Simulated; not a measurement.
TeMoS sheet (P3m1):

```xyz
3
Lattice="3.3672 0.0000 0.0000 -1.6836 2.9161 0.0000 0.0000 0.0000 30.4872" Properties=species:S:1:pos:R:3 pbc="T T T"
Te    1.6836    0.9720    7.8732
Mo    0.0000    0.0000    9.7770
S     1.6836    0.9720   11.2490
```

Question: How large are the leading components of χ(2) far below the gap, by density functional theory with PBE, without spin-orbit coupling?

Answer: By program:

| component | unnamed code, PBE, with local fields (nm·pm/V) |
| --- | --- |
| xxy | 48.0 |
| xxz | 7.6 |
| yyy | 48.0 |
| yyz | 7.6 |
| zzz | 0.2 |

Sizes are given without sign. The space group P3m1 has no centre of inversion. A semilocal gap that is too small makes χ(2) too large.

Note: cells built here by substitution need not match a known phase.

Measured cost of the runs behind these results (PBE, TeMoS, 3 atoms, k-mesh 9×9×1, cutoff 420 eV), all on 4 threads of Intel Xeon 6975P-C (Granite Rapids), shared host:

| run | wall time |
| --- | --- |
| cell relaxation | 8.3 s |
| SCF and bands | 3.7 s |
| dielectric response | 5.9 min |

[Logs are printed without paths, hosts, clocks, repeated set-up lines and the standing remarks that a program may print on its own settings, such as how far it seeks lower states.]
